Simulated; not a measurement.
# How FeS2 (Pyrite) absorbs and reflects light

What colour and refractive index does FeS2 (Pyrite) have at this level of theory?

Main program and level: unnamed code; DFT, PBE, plane-wave PAW, default files, scalar-relativistic, independent-particle optical response without local fields.

## Step 1: Starting point

The cell holds 12 atoms: 4 Fe and 8 S. Its edges and angles: a = 5.417 Å, b = 5.417 Å, c = 5.417 Å, α = 90.0°, β = 90.0°, γ = 90.0°.

## Step 2: Spectrum

With the density converged, the vertical transitions are summed over the zone.

Contents of input.yaml:

```yaml
crystal:
  lattice:
    - [5.4166, 0.0, 0.0]
    - [0.0, 5.4166, 0.0]
    - [0.0, 0.0, 5.4166]
  atoms:
    - { symbol: Fe, position: [0.9994, 0.5013, 0.5038] }
    - { symbol: Fe, position: [0.5001, 0.502, 0.0011] }
    - { symbol: Fe, position: [0.4966, 0.0001, 0.5036] }
    - { symbol: Fe, position: [0.001, 0.002, 0.003] }
    - { symbol: S, position: [0.3857, 0.1161, 0.8842] }
    - { symbol: S, position: [0.1147, 0.8856, 0.3841] }
    - { symbol: S, position: [0.8854, 0.3818, 0.1149] }
    - { symbol: S, position: [0.6151, 0.6132, 0.6137] }
    - { symbol: S, position: [0.6153, 0.8865, 0.1141] }
    - { symbol: S, position: [0.8854, 0.1157, 0.6143] }
    - { symbol: S, position: [0.1149, 0.6114, 0.8846] }
    - { symbol: S, position: [0.3857, 0.3832, 0.384] }
kpoints:
  mp_grid: { grid: [4, 4, 4] }
scf:
  occupations: { method: fermi_dirac, width: 0.05 }
hamiltonian:
  xc: pbe
  pseudopotentials: { kind: paw }
output:
  optics:
    e_range: [0, 14]
    de: 0.05
    sigma: 0.1
    nscf_kmesh: { grid: [4, 4, 4] }
    bands: { spectra_wanted_up_to: 14 }
```

Run with:

```
$ dft run input.yaml --threads 4 --pin off --max-ram 8192MiB --backend cpu --events-out ev --progress --plain --runs-dir out
```

Numbers of over 12 decimals in the logs are rounded to 6 here.

Log:

```text
Engine: dft, x86_64-unknown-linux-gnu
Pseudopotentials: kind: paw
Pseudopotential: Fe, paw, valence charge 16, recommended cutoff 420 eV (normal), Fe.paw
Pseudopotential: S, paw, valence charge 6, recommended cutoff 420 eV (normal), S.paw
Functional definition: PBE
  parameter kappa = 0.804
  parameter beta = 0.066725
  exchange = pbe_x(kappa = kappa, mu = beta*pi^2/3)
  correlation = pbe_c(beta = beta)
Crystal: 12 atoms, lattice volume = 158.921 Å³
Basis set: ecut = 420 eV, 3071 PW (Γ)
Bands: 68, of which v1, the nominal top of the filled ones, is band 56 counted from 1 (55 counted from 0)
Symmetry: 1 space group operations
Space group: P1 (ITA 1), of the structure as read, at distance tolerance 5.4e-5 Å
k-points: 36 of 64 (time reversal used)
Non-local potential: Fe, projectors of the file, l = 0: 3, l = 1: 2, l = 2: 3, l = 3: 1
Non-local potential: S, projectors of the file, l = 0: 2, l = 1: 2, l = 2: 2
PAW form: soft (Blöchl's): semilocal exchange-correlation on the pseudo side does not see the compensation charge
PAW one-centre angular grid: Fe, 590 points (default); XC on 64 Gauss nodes
PAW one-centre angular grid: S, 110 points (default); XC on 64 Gauss nodes
Initial density: superposition of atomic densities (neutral atoms: chi_scale 0, normalization atom), corrected by the library's trained network
Initial wavefunctions: pseudopotential atomic-orbital guess
Functional: x = pbe(κ = 0.804, μ = 0.219515), c = pbe(β = 0.066725)
SCF iter   1: F=—  HF=-25144.650902 eV  |F-HF|=—  |Δ(HF+E_count)|=         —  Δρ=3.95e-3  dr2=9.36e-3  ethr=1.77e-3  ⟨swp⟩=7.4  Hψ=9737  notcnv=0
preconditioner: auto → Resta (q_TF=auto, 2.574 Å⁻¹)  ε∞=13.2  [insulator: Δε(μ)=0.637 eV  Ē_g=7.535 eV  σ=0.050 eV  W_gap=0.99  n_scr=32 (ndim 8)  ℏωp=26.3 eV  f_vac=0.000  D(μ)=0.01/eV (n_scr^D=0)  ε∞_Penn≈13.2]
SCF iter   2: F=—  HF=-25144.645232 eV  |F-HF|=—  |Δ(HF+E_count)|=   5.67e-3  Δρ=2.10e-3  dr2=2.39e-3  ethr=8.36e-6  ⟨swp⟩=2.0  Hψ=4285  notcnv=0
SCF iter   3: F=—  HF=-25144.645991 eV  |F-HF|=—  |Δ(HF+E_count)|=   7.59e-4  Δρ=6.58e-4  dr2=5.41e-4  ethr=2.13e-6  ⟨swp⟩=2.0  Hψ=3609  notcnv=0
SCF iter   4: F=—  HF=-25144.646002 eV  |F-HF|=—  |Δ(HF+E_count)|=   1.14e-5  Δρ=2.07e-4  dr2=6.66e-5  ethr=4.83e-7  ⟨swp⟩=1.8  Hψ=2546  notcnv=0
SCF iter   5: F=—  HF=-25144.646020 eV  |F-HF|=—  |Δ(HF+E_count)|=   1.81e-5  Δρ=7.25e-5  dr2=9.01e-6  ethr=5.95e-8  ⟨swp⟩=1.5  Hψ=2481  notcnv=0
SCF iter   6: F=—  HF=-25144.646010 eV  |F-HF|=—  |Δ(HF+E_count)|=   1.04e-5  Δρ=1.56e-5  dr2=2.79e-7  ethr=8.05e-9  ⟨swp⟩=2.1  Hψ=3161  notcnv=0
SCF iter   7: F=—  HF=-25144.646010 eV  |F-HF|=—  |Δ(HF+E_count)|=   3.52e-8  Δρ=4.58e-6  dr2=2.10e-8  ethr=2.49e-10  ⟨swp⟩=2.7  Hψ=3701  notcnv=0
SCF iter   8: F=—  HF=-25144.646010 eV  |F-HF|=—  |Δ(HF+E_count)|=  5.06e-10  Δρ=1.14e-6  dr2=1.90e-9  ethr=1.87e-11  ⟨swp⟩=2.3  Hψ=3363  notcnv=0
SCF iter   9: F=—  HF=-25144.646010 eV  |F-HF|=—  |Δ(HF+E_count)|=  1.02e-10  Δρ=2.27e-7  dr2=3.90e-11  ethr=1.70e-12  ⟨swp⟩=2.0  Hψ=3446  notcnv=0
SCF iter  10: F=-25144.646010 eV  HF=-25144.646010 eV  |F-HF|=7.28e-12  |Δ(HF+E_count)|=  7.28e-12  Δρ=9.36e-8  dr2=9.56e-12  ethr=1.00e-12  ⟨swp⟩=6.6  Hψ=8195  notcnv=0
SCF 1 converged in 10 iterations: F = -25144.646010 eV  dr2 = 9.56e-12
  greatest PAW one-centre occupation: 1.000 electrons in one spin orbital (limit 2), on the Fe atom at site 0 (counted from 0), in its partial waves of l = 0
NSCF: frozen V_eff on 36 k-points
output.optics: what the bands over the 123 summed would add to eps1, eps2 and the energy-loss function is held between a lower and an upper bound (7 Lanczos steps). eps1, eps2 and their loss function (loss_summed_bands) are given on every row as the summed bands alone make them. Along an axis, on a row where the two bounds hold the loss function to about 1 % of the greater of itself and 0.5 % of |1/eps|, its cell (loss_completed) is given, with the completed eps1 and eps2 that it is formed of (a cell that is left empty reads nan in the table and null in the record). The two bounds hold it so along every axis on all 281 rows up to 14.000 eV. [rest of the remark cut]
SCF converged after 10 iterations
Free energy (F): -25144.646010 eV
Harris-Foulkes:  -25144.646010 eV  (|F-HF|=7.28e-12)
Internal energy: -25144.645707 eV  (E = F + TS)
E sigma→0 (E₀):  -25144.645859 eV
Entropy (-TS):   -0.000303 eV (-0.025 meV/atom)
Fermi energy:    13.133570 eV
--- Per-component energies (eV) ---
  E_band       = -926.928340
  E_kinetic    = 2291.654092
  E_local      = -11954.255488  (includes V_loc(G=0)·N_el)
  E_nonlocal   = 1083.292340
  E_hartree    = 5098.248262
  E_xc         = -1260.103397
  E_vxc        = -1323.692383  (∫ρ·V_xc dr)
  E_paw        = -10258.468279  (= ΣΔE_a)
  E_vpaw       = -1220.427172  (= ΣTr[D̂ρ^β])
  E_aug_tail   = 0.003444  (compensation charges beyond the density's cutoff)
  E_ewald      = -10145.016683
  E_smearing   = -0.000303  (= −TS)
  E_closure    = -0.000000  (closes the sum)
  Σ components = -25144.646010   (vs F -25144.646010, Δ=0.00e0)
--- Band table (eV; the first three rows and the last of 36) ---
  k-point 0: bands = [... 52 lower, 12.4207, 12.4228, 12.4235, 12.6872, 13.3517, 14.2842, 14.2857, 14.2886, ... 8 higher]
  k-point 1: bands = [... 52 lower, 12.4212, 12.5016, 12.5796, 12.7131, 13.8759, 14.1699, 14.3090, 14.4396, ... 8 higher]
  k-point 2: bands = [... 52 lower, 12.5810, 12.5935, 12.7135, 12.7194, 14.2549, 14.3179, 14.4370, 14.4951, ... 8 higher]
  k-point 35: bands = [... 52 lower, 12.3831, 12.3857, 12.3878, 12.3904, 14.1795, 14.1801, 14.1809, 14.1818, ... 8 higher]
```

Elapsed: 5.4 min, on 4 threads of Intel Xeon 6975P-C (Granite Rapids), shared host; peak memory 3.3 GiB.

In the SCF lines HF is the Harris–Foulkes energy and dr2 the Hartree energy of the density residual, in eV; the loop may stop once dr2 is under the threshold and the program's other checks hold. Hψ counts applications of the Hamiltonian.

This run has no spin polarisation, although Fe can carry a moment.

This step gave:

```
electronic dielectric constant ε∞, mean over x, y and z (by symmetry where fewer were run)                                                          : 20.60
absorption onset, first axis (α over 10⁴ cm⁻¹, or the direct gap if that lies higher)                                                               : 1.273 eV
main peak of Im epsilon, first axis                                                                                                                 : 2.000 eV
photocurrent from vertical transitions in a film 500 nm thick on a perfect mirror (two passes), AM1.5G, no front reflection, all carriers collected : 40.01 mA/cm²
least direct gap on the mesh                                                                                                                        : 0.6645 eV
bands summed                                                                                                                                        : 123
spectra valid up to                                                                                                                                 : 22.10 eV
program's estimate of the k-sum error in Im epsilon                                                                                                 : 0.09 %
electrons in the f-sum                                                                                                                              : 62.14
```

Table of Im ε, any direction by photon energy; read off at these points:

```tsv
photon energy (eV)	Im ε, any direction
0.50	0
1.00	0.130
1.50	5.42
2.00	33.2
2.50	27.2
3.00	15.8
3.50	19.2
3.60	19.4
4.00	12.9
4.50	10.9
5.00	9.71
5.50	10.1
6.00	7.72
6.50	6.11
7.00	8.12
7.25	9.08
7.50	6.98
8.00	4.47
8.50	5.62
9.00	7.64
9.40	8.13
9.50	7.94
10.00	6.52
10.50	5.58
11.00	4.72
11.50	4.06
12.00	3.34
12.50	2.81
13.00	2.62
13.50	2.52
14.00	2.42
```

Re ε, any direction against photon energy:

photon energy (eV), Re ε, any direction and a bar from the least value:
```
      0.0       20.6 ###################
      0.5       21.4 ####################
      1.0       24.5 ######################
      1.5       34.1 ##############################
      2.0       25.0 #######################
      2.5        6.0 #######
      3.0        5.5 #######
      3.5        3.8 #####
      4.0       -0.9 ##
      4.5        0.2 ##
      5.0        0.6 ###
      5.5        0.2 ##
      6.0       -1.9 #
      6.5        1.6 ###
      7.0        1.2 ###
      7.5       -2.4 
      8.0       -0.6 ##
      8.5        1.5 ###
      9.0        1.5 ###
      9.5       -0.8 ##
     10.0       -2.2 
     10.5       -2.3 
     11.0       -2.7 
     11.5       -2.6 
     12.0       -2.6 
     12.5       -2.2 
     13.0       -2.0 #
     13.5       -1.8 #
     14.0       -2.0 #
```

The refractive index n and extinction k by photon energy:

```tsv
photon energy (eV)	n	k
0.0	4.54	0
0.5	4.62	0
1.0	4.95	0.0131
1.5	5.86	0.463
2.0	5.77	2.88
2.5	4.11	3.30
3.0	3.33	2.37
3.5	3.42	2.80
4.0	2.45	2.62
4.5	2.36	2.32
5.0	2.27	2.14
5.5	2.28	2.23
6.0	1.74	2.21
6.5	1.98	1.54
7.0	2.17	1.87
7.5	1.58	2.20
8.0	1.40	1.59
8.5	1.92	1.46
9.0	2.15	1.78
9.5	1.89	2.10
10.0	1.53	2.14
10.5	1.37	2.03
11.0	1.17	2.02
11.5	1.05	1.93
12.0	0.910	1.84
12.5	0.829	1.70
13.0	0.811	1.62
13.5	0.808	1.56
14.0	0.754	1.61
```

Values under 1 per cm are given as 1. The absorption coefficient, any direction by photon energy:

```tsv
photon energy (eV)	absorption coefficient, any direction (1/cm)
0.000	1
0.500	1
1.000	1328
1.500	70327
2.000	5.8e5
2.500	8.4e5
3.000	7.2e5
3.500	9.9e5
4.000	1.1e6
4.500	1.1e6
5.000	1.1e6
5.500	1.2e6
6.000	1.3e6
6.500	1.0e6
7.000	1.3e6
7.500	1.7e6
8.000	1.3e6
8.500	1.3e6
9.000	1.6e6
9.500	2.0e6
10.000	2.2e6
10.500	2.2e6
11.000	2.3e6
11.500	2.3e6
12.000	2.2e6
12.500	2.1e6
13.000	2.1e6
13.500	2.1e6
14.000	2.3e6
```

The reflectivity at normal incidence, any direction has structure finer than the step of the table below, so its rows give means over 0.5 eV, whole bins alone (the curve runs from 0 to 14 eV). Peaks (eV: height): 1.95: 57.5, 3.70: 52.6, 5.95: 44.3, 7.45: 45.2, 12.15: 48.3.

Table of reflectivity at normal incidence, any direction by photon energy; means over each step:

```tsv
photon energy (eV)	reflectivity at normal incidence, any direction (%)
0.5	41.6
1.0	44.3
1.5	50.9
2.0	56.6
2.5	55.1
3.0	47.1
3.5	50.1
4.0	48.5
4.5	42.9
5.0	39.6
5.5	41.4
6.0	41.9
6.5	31.0
7.0	36.3
7.5	43.0
8.0	31.6
8.5	27.4
9.0	33.1
9.5	40.1
10.0	44.2
10.5	44.1
11.0	46.2
11.5	46.9
12.0	48.1
12.5	46.8
13.0	44.5
13.5	43.3
```

Optical constants at common wavelengths, from n + ik = √ε:

```tsv
wavelength (nm)	n	k	R (%)	1/α
1550	4.78	0.000	42.7	343 µm
800	5.98	0.536	51.2	119 nm
405	3.42	2.366	45.6	14 nm
365	3.50	2.646	48.6	11 nm
308	2.45	2.602	47.5	9.4 nm
248	2.27	2.137	40.5	9.2 nm
193	1.86	1.531	29.3	10 nm
```

Rows near the edge hang on the gap, which this functional as a rule makes too small, and phonon-assisted absorption is left out.

A polished face would reflect 56 % of daylight and look light grey (CIE x = 0.319, y = 0.340 under D65).

The f-sum over the summed bands holds 62.1 of the cell's 112 electrons outside the frozen cores. Up to 14 eV the strength has a mean oscillator energy of 4.6 eV, well above the main peak, so higher transitions carry much of it.

## Step 3: Results

| Item | Value |
| --- | --- |
| electronic dielectric constant ε∞, mean over x, y and z (by symmetry where fewer were run) (independent particles) | 20.6 |
| absorption onset, first axis (α over 10⁴ cm⁻¹, or the direct gap if that lies higher) | 1.27 eV |
| main peak of Im epsilon, first axis | 2.00 eV |
| photocurrent from vertical transitions in a film 500 nm thick on a perfect mirror (two passes), AM1.5G, no front reflection, all carriers collected | 40.0 mA/cm² |

**Reading.** At this level (PBE, independent particles) FeS2 has ε∞ = 20.6 and n = 4.78 at 1550 nm; absorption sets in near 1.3 eV, and Im ε peaks at 2.0 eV. The absorption coefficient passes 10⁴ cm⁻¹ only at 1.27 eV, 0.61 eV above the least direct gap: the lowest transitions are weak or forbidden for this polarisation, or few states take part. Distinct maxima of Im ε, read by a parabola through the highest points, lie at 2.00 eV (33), 3.58 eV (19), 7.26 eV (9.1) and 9.41 eV (8.1). The f-sum over the summed bands holds 62.1 of the cell's 112 electrons outside the frozen cores. Up to 14 eV the strength has a mean oscillator energy of 4.6 eV, well above the main peak, so higher transitions carry much of it. A polished face would reflect 56 % of daylight and look light grey (CIE x = 0.319, y = 0.340 under D65). Excitons and phonon-assisted transitions are missing, and so are local fields; PBE gaps are as a rule too small, which pulls the onset down and ε∞ up. In the base run ε includes the program's bounded estimate of what the bands above those summed add. The run has no spin polarisation; magnetic order or correlation, untested here, could change the spectrum.

[Logs are printed without paths, hosts, clocks, repeated set-up lines and the standing remarks that a program may print on its own settings, such as how far it seeks lower states.]

[Hosts, paths, dates, database ids (printed as entryN), source tags and the programs' standing remarks are cut or masked in the printed files.]
